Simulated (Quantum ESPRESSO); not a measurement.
# SiC (Moissanite 3C): phonons by level of theory

Aim: how far do the phonons of SiC (Moissanite 3C) hang on the functional and the potentials?

Method: DFT LDA, scalar-relativistic, plane waves, PseudoDojo norm-conserving pseudopotentials, in Quantum ESPRESSO 7.5.

**Measured values to reproduce.**

“On melting of silicon carbide under pressure” (2012, arxiv:1210.3244) quotes from earlier work for SiC, 3C polytype (zincblende) (single crystals from silicon oxide and carbon black reaction at 2800 K, annealed in air): lattice constant a (a of cubic 3C-SiC starting crystals) 4.357 Å [Starting-material characterisation; no method, uncertainty or temperature given].

For SiC, 3C (beta, cubic zinc blende) (literature average; scatter up to 0.2), “Infrared properties of SiC particles” (1999, arxiv:astro-ph/9903031) quotes earlier work: ε∞ (high-frequency dielectric constant) 6.49 [average of published experimental values; polytype label garbled in the row, 3C inferred …].

For SiC, zincblende 3C (polycrystalline, some 6H present) (un-implanted polycrystalline wafer, mainly 3C with some 6H), “The effects of helium, strontium, and silver triple ions implanted into SiC” (2023, pmc:10585298) gives, by Raman spectroscopy, 532 nm: Raman mode (TO, upper component of the split transverse peak) about 794.3 cm⁻¹ [polycrystalline mixed 3C/6H wafer; TO peak is split, unlike ideal 3C].

For SiC, 3C (zinc blende) (high-purity CVD 3C-SiC wafer, 292 K), “Optical properties of silicon carbide for astrophysical applications I. New laboratory infrared reflectance spectra and optical constants” (2008, arxiv:0803.1210) gives, by FTIR reflectance, classical dispersion analysis: infrared mode (TO at Gamma) about 797.5 cm⁻¹ [TO position from reflectance band and dispersion fit; imperfect surface polish].

**1. Set-up**

Symmetry: F-43m, No. 216, cubic system. Conventional cell: a = 4.358 Å, b = 4.358 Å, c = 4.358 Å, α = 90.00°, β = 90.00°, γ = 90.00°. Nearest to Si lie 4 C at 1.89 Å. C has 4 Si at 1.89 Å nearest. Farther neighbours are not listed.

Structure file:

```cif
data_structure
_symmetry_space_group_name_H-M 'F-43m'
_symmetry_Int_Tables_number 216
_cell_length_a 4.3580
_cell_length_b 4.3580
_cell_length_c 4.3580
_cell_angle_alpha 90.000
_cell_angle_beta 90.000
_cell_angle_gamma 90.000
_cell_volume 82.77
loop_
_atom_site_label
_atom_site_type_symbol
_atom_site_symmetry_multiplicity
_atom_site_Wyckoff_symbol
_atom_site_fract_x
_atom_site_fract_y
_atom_site_fract_z
_atom_site_occupancy
Si1 Si 4 a 0.00000 0.00000 0.00000 1
C1 C 4 d 0.25000 0.25000 0.75000 1
```

**2. A probe with smearing**

A cheap run with smearing and empty bands tells whether the crystal has a gap, which decides between fixed occupations and smearing later on.

probe.in reads:

```
 &control
    calculation='scf',
    prefix='x',
    outdir='./tmp',
    pseudo_dir='./pseudo',
    tprnfor=.true.,
    tstress=.true.,
    verbosity='high',
 /
 &system
    ibrav=0,
    nat=2,
    ntyp=2,
    ecutwfc=82.0,
    occupations='smearing',
    smearing='gaussian',
    degauss=0.01,
 /
 &electrons
    conv_thr=1.0d-07,
    mixing_beta=0.7,
    electron_maxstep=100,
 /
ATOMIC_SPECIES
 Si     28.0850  Si.upf
 C      12.0110  C.upf
CELL_PARAMETERS angstrom
    -2.179000000    0.000000000    2.179000000
     0.000000000    2.179000000    2.179000000
    -2.179000000    2.179000000    0.000000000
ATOMIC_POSITIONS crystal
 Si     0.000000000   0.000000000   0.000000000
 C      0.250000000   0.250000000   0.250000000
K_POINTS automatic
 8 8 8 0 0 0
```

The run is started by

```console
$ OMP_NUM_THREADS=1 mpirun -n 4 pw.x -nk 4 -in probe.in > probe.out
```

The log of the run:

```text
[banners, grids, parts of the stress and lines that vanish by symmetry left out]
Program PWSCF v.7.5
     Message from routine setup:
     using ibrav=0 with symmetry is DISCOURAGED, use correct ibrav instead
[...]
kinetic-energy cutoff     =      82.0000  Ry
     charge density cutoff     =     328.0000  Ry
     scf convergence threshold =      1.0E-07
[...]
Exchange-correlation= SLA  PW   NOGX NOGC
                           (   1   4   0   0   0   0   0)
[...]
24 Sym. Ops. (no inversion) found
[...]
(     0          1          0      )
                  (     0          0          1      )
[...]
(  0.0000000  1.0000000  0.0000000 )
                  ( -0.0000000 -0.0000000  1.0000000 )
[...]
(     1          0         -1      )
                  (     0          0         -1      )
[...]
(  0.0000000  1.0000000  0.0000000 )
[...]
(    -1          0          1      )
                  (    -1          0          0      )
[...]
( -0.0000000 -0.0000000  1.0000000 )
                  (  0.0000000 -1.0000000 -0.0000000 )
[...]
number of k points=    29  Gaussian smearing, width (Ry)=  0.0100
[...]
End of self-consistent calculation
[...]
the Fermi energy is     9.9920 ev
!    total energy              =     -20.63318244 Ry
[...]
convergence has been achieved in   8 iterations
[...]
atom    1 type  1   force =     0.00000000    0.00000000    0.00000000
     atom    2 type  2   force =     0.00000000    0.00000000   -0.00000000
[...]
Total force =     0.000000     Total SCF correction =     0.000000
[...]
total   stress  (Ry/bohr**3)                   (kbar)     P=      -49.53
[...]
XML data file, charge density, pseudopotentials, collected wavefunctions

   JOB DONE.
```

It took 2.8 s on 4 MPI ranks of Arm Neoverse V1, shared host; 11 s of CPU time.

Numbers from this step:

```
volume per atom   : 10.35 Å³
pressure          : -4.953 GPa
gap on the k-mesh : 1.328 eV
```

A gap of 1.3 eV opens on this mesh, so the crystal is taken as an insulator; the start stands at -5.0 GPa.

**3. Relaxing the cell and atoms**

The relaxation runs at a cutoff a fifth above that of the response, since stress converges more slowly with the basis than frequencies do. Forces and stress are brought to rest with tight thresholds.

relax.in reads:

```
 &control
    calculation='vc-relax',
    prefix='x',
    outdir='./tmp',
    pseudo_dir='./pseudo',
    tprnfor=.true.,
    tstress=.true.,
    forc_conv_thr=2.0d-05,
    etot_conv_thr=1.0d-07,
    nstep=40,
 /
 &system
    ibrav=0,
    nat=2,
    ntyp=2,
    ecutwfc=98,
    occupations='fixed',
    nbnd=6,
 /
 &electrons
    conv_thr=1.0d-11,
    mixing_beta=0.7,
    electron_maxstep=100,
 /
 &ions
 /
 &cell
    press_conv_thr=0.2,
 /
ATOMIC_SPECIES
 Si     28.0850  Si.upf
 C      12.0110  C.upf
CELL_PARAMETERS angstrom
    -2.179000000    0.000000000    2.179000000
     0.000000000    2.179000000    2.179000000
    -2.179000000    2.179000000    0.000000000
ATOMIC_POSITIONS crystal
 Si     0.000000000   0.000000000   0.000000000
 C      0.250000000   0.250000000   0.250000000
K_POINTS automatic
 12 12 12 0 0 0
```

The run is started by

```console
$ OMP_NUM_THREADS=1 mpirun -n 4 pw.x -nk 4 -in relax.in > relax.out
```

The log of the run:

```text
[banners, grids, parts of the stress and lines that vanish by symmetry left out]
[banner, memory and clock lines left out]
Program PWSCF v.7.5

[...]
kinetic-energy cutoff     =      98.0000  Ry
     charge density cutoff     =     392.0000  Ry
     scf convergence threshold =      1.0E-11
[...]
energy convergence thresh.=      1.0E-07
     force convergence thresh. =      2.0E-05
     press convergence thresh. =      2.0E-01
     Exchange-correlation= SLA  PW   NOGX NOGC
                           (   1   4   0   0   0   0   0)
[...]
24 Sym. Ops. (no inversion) found
[...]
number of k points=    72
[...]
c_bands:  1 eigenvalues not converged
[...]
End of self-consistent calculation
[...]
highest occupied, lowest unoccupied level (ev):     9.2523   10.5812
!    total energy              =     -20.63331548 Ry
[...]
convergence has been achieved in  10 iterations
[...]
atom    1 type  1   force =     0.00000000    0.00000000    0.00000000
     atom    2 type  2   force =     0.00000000   -0.00000000   -0.00000000
     Total force =     0.000000     Total SCF correction =     0.000000
[...]
total   stress  (Ry/bohr**3)                   (kbar)     P=      -48.93
[...]
number of bfgs steps    =   0
[...]
CELL_PARAMETERS (angstrom)
[...]
ATOMIC_POSITIONS (crystal)
Si               0.0000000000        0.0000000000        0.0000000000
C                0.2500000000        0.2500000000        0.2500000000
[...]
New effective cutoffs (rho, wfc):  397.75   99.65
[...]
End of self-consistent calculation
[...]
highest occupied, lowest unoccupied level (ev):     9.5683   10.8769
!    total energy              =     -20.63383156 Ry
[...]
convergence has been achieved in  10 iterations
[...]
atom    1 type  1   force =     0.00000000    0.00000000   -0.00000000
     atom    2 type  2   force =    -0.00000000   -0.00000000   -0.00000000
     Total force =     0.000000     Total SCF correction =     0.000000
[...]
total   stress  (Ry/bohr**3)                   (kbar)     P=        6.10
[...]
number of bfgs steps    =   1
[...]
CELL_PARAMETERS (angstrom)
[...]
ATOMIC_POSITIONS (crystal)
Si              -0.0000000000        0.0000000000        0.0000000000
C                0.2500000000        0.2500000000        0.2500000000
[...]
New effective cutoffs (rho, wfc):  397.02   99.46
[...]
End of self-consistent calculation
[...]
highest occupied, lowest unoccupied level (ev):     9.5333   10.8442
!    total energy              =     -20.63383906 Ry
[...]
convergence has been achieved in  12 iterations
[...]
atom    1 type  1   force =     0.00000000   -0.00000000    0.00000000
     atom    2 type  2   force =     0.00000000    0.00000000   -0.00000000
     Total force =     0.000000     Total SCF correction =     0.000000
[...]
total   stress  (Ry/bohr**3)                   (kbar)     P=       -0.20
[...]
number of bfgs steps    =   2
[...]
small trust_radius: resetting bfgs history
[...]
CELL_PARAMETERS (angstrom)
[...]
ATOMIC_POSITIONS (crystal)
Si              -0.0000000000        0.0000000000       -0.0000000000
C                0.2500000000        0.2500000000        0.2500000000
[...]
New effective cutoffs (rho, wfc):  397.05   99.47
[...]
End of self-consistent calculation
[...]
highest occupied, lowest unoccupied level (ev):     9.5346   10.8454
!    total energy              =     -20.63383907 Ry
[...]
convergence has been achieved in   6 iterations
[...]
atom    1 type  1   force =     0.00000000   -0.00000000    0.00000000
     atom    2 type  2   force =     0.00000000    0.00000000    0.00000000
     Total force =     0.000000     Total SCF correction =     0.000000
[...]
total   stress  (Ry/bohr**3)                   (kbar)     P=        0.03
[...]
bfgs converged in   4 scf cycles and   3 bfgs steps
[...]
End of BFGS Geometry Optimization
     Final enthalpy           =     -20.6338390724 Ry
     File ./tmp/x.bfgs deleted, as requested
[...]
CELL_PARAMETERS (angstrom)
[...]
ATOMIC_POSITIONS (crystal)
Si              -0.0000000000        0.0000000000       -0.0000000000
C                0.2500000000        0.2500000000        0.2500000000
[...]
Final scf calculation at the relaxed structure.
[...]
kinetic-energy cutoff     =      98.0000  Ry
     charge density cutoff     =     392.0000  Ry
     scf convergence threshold =      1.0E-13
[...]
press convergence thresh. =      2.0E-01
     Exchange-correlation= SLA  PW   NOGX NOGC
                           (   1   4   0   0   0   0   0)
[...]
24 Sym. Ops. (no inversion) found
[...]
number of k points=    72
[...]
c_bands:  1 eigenvalues not converged
     c_bands:  1 eigenvalues not converged
     c_bands:  1 eigenvalues not converged
[...]
c_bands:  1 eigenvalues not converged
     c_bands:  2 eigenvalues not converged
[...]
End of self-consistent calculation
[...]
highest occupied, lowest unoccupied level (ev):     9.5346   10.8454
!    total energy              =     -20.63383865 Ry
[...]
convergence has been achieved in  15 iterations
[...]
atom    1 type  1   force =    -0.00000000   -0.00000000   -0.00000000
     atom    2 type  2   force =    -0.00000000   -0.00000000   -0.00000000
     Total force =     0.000000     Total SCF correction =     0.000000
[...]
total   stress  (Ry/bohr**3)                   (kbar)     P=        0.04
[...]
XML data file, charge density, pseudopotentials, collected wavefunctions
```

Run time: 29 s. Hardware: 4 MPI ranks.

Relaxation path:

| step | energy less that of the first step (eV) | largest force (eV/Å) | pressure (GPa) | volume (Å³) |
| --- | --- | --- | --- | --- |
| 1 | 0.0000 | 0.0000 | -4.89 | 20.69 |
| 2 | -0.0070 | 0.0000 | 0.61 | 20.18 |
| 3 | -0.0071 | 0.0000 | -0.02 | 20.24 |
| 4 | -0.0071 | 0.0000 | 0.00 | 20.23 |
| 5 | -0.0071 | 0.0000 | 0.00 | 20.23 |

| conventional cell, symmetrised | before | after | change |
| --- | --- | --- | --- |
| a (Å) | 4.358 | 4.326 | -0.7 % |
| b (Å) | 4.358 | 4.326 | -0.7 % |
| c (Å) | 4.358 | 4.326 | -0.7 % |
| volume (Å³/atom) | 10.35 | 10.12 | -2.2 % |

The relaxed structure:

```
Si C
1.0
    -2.16279    0.00000    2.16279
     0.00000    2.16279    2.16279
    -2.16279    2.16279    0.00000
Si C
1 1
Direct
  0.00000 0.00000 0.00000
  0.25000 0.25000 0.25000
```

The last row of the table of steps is pw.x's closing run on a basis chosen anew for the final cell, so its energy can jump.

Numbers from this step:

```
volume per atom   : 10.12 Å³
pressure          : 0.004 GPa
gap on the k-mesh : 1.311 eV
```

The volume changes by -2.2 % from the cell with which this run began.

**4. Self-consistent run for the response**

The response is built on this ground state, so it is converged far tighter than an energy would need. With a gap, occupations are fixed, which also allows the response to an electric field.

scf.in reads:

```
 &control
    calculation='scf',
    prefix='x',
    outdir='./tmp',
    pseudo_dir='./pseudo',
    tprnfor=.true.,
    tstress=.true.,
 /
 &system
    ibrav=0,
    nat=2,
    ntyp=2,
    ecutwfc=82.0,
    occupations='fixed',
    nbnd=6,
 /
 &electrons
    conv_thr=1.0d-12,
    mixing_beta=0.7,
    electron_maxstep=100,
 /
ATOMIC_SPECIES
 Si     28.0850  Si.upf
 C      12.0110  C.upf
CELL_PARAMETERS angstrom
    -2.162789554    0.000000000    2.162789554
     0.000000000    2.162789554    2.162789554
    -2.162789554    2.162789554    0.000000000
ATOMIC_POSITIONS crystal
 Si     0.000000000   0.000000000   0.000000000
 C      0.250000000   0.250000000   0.250000000
K_POINTS automatic
 12 12 12 0 0 0
```

The run is started by

```console
$ OMP_NUM_THREADS=1 mpirun -n 4 pw.x -nk 4 -in scf.in > scf.out
```

The log of the run:

```text
[banners, grids, parts of the stress and lines that vanish by symmetry left out]
[banner, memory and clock lines left out]
Program PWSCF v.7.5

[...]
kinetic-energy cutoff     =      82.0000  Ry
     charge density cutoff     =     328.0000  Ry
     scf convergence threshold =      1.0E-12
[...]
Exchange-correlation= SLA  PW   NOGX NOGC
                           (   1   4   0   0   0   0   0)
[...]
24 Sym. Ops. (no inversion) found
[...]
number of k points=    72
[...]
c_bands:  1 eigenvalues not converged
[...]
End of self-consistent calculation
[...]
highest occupied, lowest unoccupied level (ev):     9.5347   10.8454
!    total energy              =     -20.63379392 Ry
[...]
convergence has been achieved in  17 iterations
[...]
atom    1 type  1   force =     0.00000000    0.00000000    0.00000000
     atom    2 type  2   force =     0.00000000   -0.00000000   -0.00000000
     Total force =     0.000000     Total SCF correction =     0.000000
[...]
total   stress  (Ry/bohr**3)                   (kbar)     P=       -0.69
[...]
XML data file, charge density, pseudopotentials, collected wavefunctions
```

Run time: 7.9 s. Hardware: 4 MPI ranks.

Numbers from this step:

```yaml
pressure: -0.06900 GPa
```

The cell stands at -0.069 GPa, close enough for phonons.

[end of part 1 of 6]

[Host names and launcher messages were left out of these logs when they were recorded.]

[Logs are printed without paths, hosts, clocks, repeated set-up lines and the standing remarks that a program may print on its own settings, such as how far it seeks lower states.]

[Hosts, paths, dates, database ids (printed as entryN), source tags and the programs' standing remarks are cut or masked in the printed files.]
